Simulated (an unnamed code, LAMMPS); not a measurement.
## Amorphous 29Ga2O3-71GeO2 (mol %) (86 atoms): a reference run and its variants

Density of this cell: 4.95 g/cm³. The cell holds 86 atoms: 14 Ga, 17 Ge and 55 O. Cell: a = 10.123 Å, b = 10.123 Å, c = 10.123 Å, α = 90.0°, β = 90.0°, γ = 90.0°. 86 atoms (14 Fe, 17 Ge, 55 O) placed at random at 4.72 g/cm³, melted at 5000 K for 10 ps at fixed volume with the Morse and Coulomb pair potential with partial charges (Pedone, Malavasi, Menziani, Cormack and Segre, J. Phys. Chem. B 110, 11780 (2006)). Quenched from 5000 K to 300 K at 100 K/ps and fixed volume, held 5 ps, then minimised at fixed cell. Then Fe was replaced by Ga and the cell scaled by 1.006 (the potential has no terms for the new elements, so the cell is a start for a DFT relaxation).

Geometry: as in the input.

Reference run: Kohn-Sham DFT, PBE, PAW (set soft_2), plane waves (unnamed code), cutoff 420 eV, Γ point, fermi-dirac smearing of 0.025 eV.

* r.m.s. force component: 0.8277 eV/Å
* pressure: -0.7182 GPa
* gap (highest filled to lowest empty level): 0.5619 eV
* SCF cycles: 10
* time: 13 s on 4 threads of Intel Xeon Platinum 8559C (Emerald Rapids), shared host

**Question.** The same geometry is run again with each of these changes. How far do the results move, and how long does each run take?
- functional r2SCAN (500 eV)
- cutoff 350 eV
- functional RPBE
- cutoff 600 eV

Differences are against the plane-wave reference (Kohn-Sham DFT, PBE, PAW (set soft_2), plane waves), whose r.m.s. force component is 0.828 eV/Å. Energies are set beside the reference only for runs with its functional, potentials and electron count. The program adds a Pulay correction for the finite basis to its stress, so pressure follows the cutoff otherwise than in a code without one. Times are for 4 threads of Intel Xeon Platinum 8559C (Emerald Rapids), shared host. The reference's time includes ELF and grids, which some other runs skip.

```
                       run  Δ force, r.m.s. (meV/Å)  share of r.m.s. force (%)  Δ energy (meV/atom)  Δ pressure (GPa)  Δ gap (eV)  cycles   time  host memory (GiB)
                 reference                        -                          -                    -                 -           -      10   13 s                1.7
functional r2SCAN (500 eV)                      132                       15.9                    -             -7.72       0.540      10   28 s                3.1
             cutoff 350 eV                     16.2                       1.95                 56.2            0.0225     -0.0107      10  8.2 s                1.4
           functional RPBE                     46.2                       5.58                    -              3.98      0.0805      10   11 s                1.7
             cutoff 600 eV                     1.42                      0.172                -4.71           -0.0271      0.0019      10   17 s                2.5
```

Among the changes of functional, dispersion, potentials or spin set against this reference, functional r2SCAN (500 eV) moves the forces most, by 132 meV/Å r.m.s. (16 %). Among numerical settings the force difference runs from 1.4 meV/Å (cutoff 600 eV) to 16 meV/Å (cutoff 350 eV). 

[Logs are printed without paths, hosts, clocks, repeated set-up lines and the standing remarks that a program may print on its own settings, such as how far it seeks lower states.]

[Hosts, paths, dates, database ids (printed as entryN), source tags and the programs' standing remarks are cut or masked in the printed files.]
